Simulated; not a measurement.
## TiO2 (Rutile, P4_2/mnm): mode 8 B1g against carriers, fitted and tested on a withheld row

System: TiO2 (Rutile, P4_2/mnm), 4 O and 2 Ti in the cell. Cell as run: a = 4.549, b = 4.549, c = 2.917 Å, angles 90.0, 90.0, 90.0°, 6 atoms. From the study “Free carriers and the phonons of TiO2 (Rutile, P4_2/mnm)”.

Method: DFT LDA, scalar-relativistic, plane waves, PAW; PAW set soft_1. Settings shared by all rows: cutoff 420 eV. At 2 and 10 × 10²⁰ cm⁻³ the coarser mesh moves the optical modes by up to 0.04 cm⁻¹, a measure of the error left by the mesh there. The response is adiabatic: the carriers follow the ions at once. Where they cannot, as for a zone-centre mode faster than their scattering, measured shifts differ, and line shapes are not given here. The background stands for dopants without their size, scattering or local bonds, and the cell is that of the neutral crystal, although carriers also change the volume at rest, which would shift the modes as well. In a polar crystal the carriers also screen the field of the longitudinal modes, often the largest effect; only modes without that field are treated here.

Electrons count positive and holes negative; without the LO-TO term; modes are tracked from the neutral crystal by their patterns, and those within 0.3 cm⁻¹ of each other stand once; the 10 lowest of 11 levels; the cell of the neutral crystal is kept and the atoms are relaxed where symmetry leaves them free; all runs use 18×18×25 k points and Fermi-Dirac smearing of 0.03 eV.

Results; the value marked ? is withheld:

| carriers (10²⁰ cm⁻³) | mode 8 B1g (cm⁻¹) |
| --- | --- |
| -15 | 146.99 |
| -10 | 144.30 |
| -6 | 141.73 |
| -4 | 140.27 |
| -2 | 138.67 |
| -1 | ? |
| 0 | 136.89 |

Q: What mode 8 B1g should the row at carriers = -1 10²⁰ cm⁻³ hold? Fit a suitable law to the other rows.

**Law.** No simple law fixes the shift; it is smooth in the density once the band edge is well sampled, so an empirical parabola is fitted to the doped rows. In symbols, ω = c0 + c1 x + c2 x², x in 10²⁰ cm⁻³, with mode 8 B1g in cm⁻¹.

**Fit.** Least squares on 5 rows gives c0 = 137.011, c1 = -0.86358 and c2 = -0.013251.

| carriers (10²⁰ cm⁻³) | computed | fit | computed − fit |
| --- | --- | --- | --- |
| -15 | 146.99 | 146.983 | 0.007 |
| -10 | 144.30 | 144.322 | -0.022 |
| -6 | 141.73 | 141.715 | 0.015 |
| -4 | 140.27 | 140.253 | 0.017 |
| -2 | 138.67 | 138.685 | -0.015 |

At x = -4 the slope c1 + 2 c2 x is -0.758 cm⁻¹ for each 10²⁰ cm⁻³.

**Prediction.** At carriers = -1 10²⁰ cm⁻³ the law predicts 137.861 cm⁻¹. The computed value is 137.80 cm⁻¹, 0.061 below the prediction (under 0.1 % of it). The row lies beyond the fitted rows, so this is an extrapolation. The miss is 3.9 times the rms residual of the fit, 0.016.

Wall times in the study that this comes from, which may hold more runs than are used here (LDA, TiO2, 6 atoms, cutoff 420 eV), all on 8 threads of Intel Xeon at 2.70GHz, shared host:

| run | charge | k-mesh | runs | wall time |
| --- | --- | --- | --- | --- |
| cell relaxation | 0 | 6×6×10 to 8×8×12 | 2 | 3.7 to 9.3 s each |
| relaxation of atoms | 0 to +0.090557 | 18×18×25 | 7 | 17 to 42 s each |
| DFPT phonons | 0 to +0.090557 | 14×14×20 to 18×18×25 | 9 | 2.3 to 5.4 min each |

[Hosts, paths, dates, database ids (printed as entryN), source tags and the programs' standing remarks are cut or masked in the printed files.]
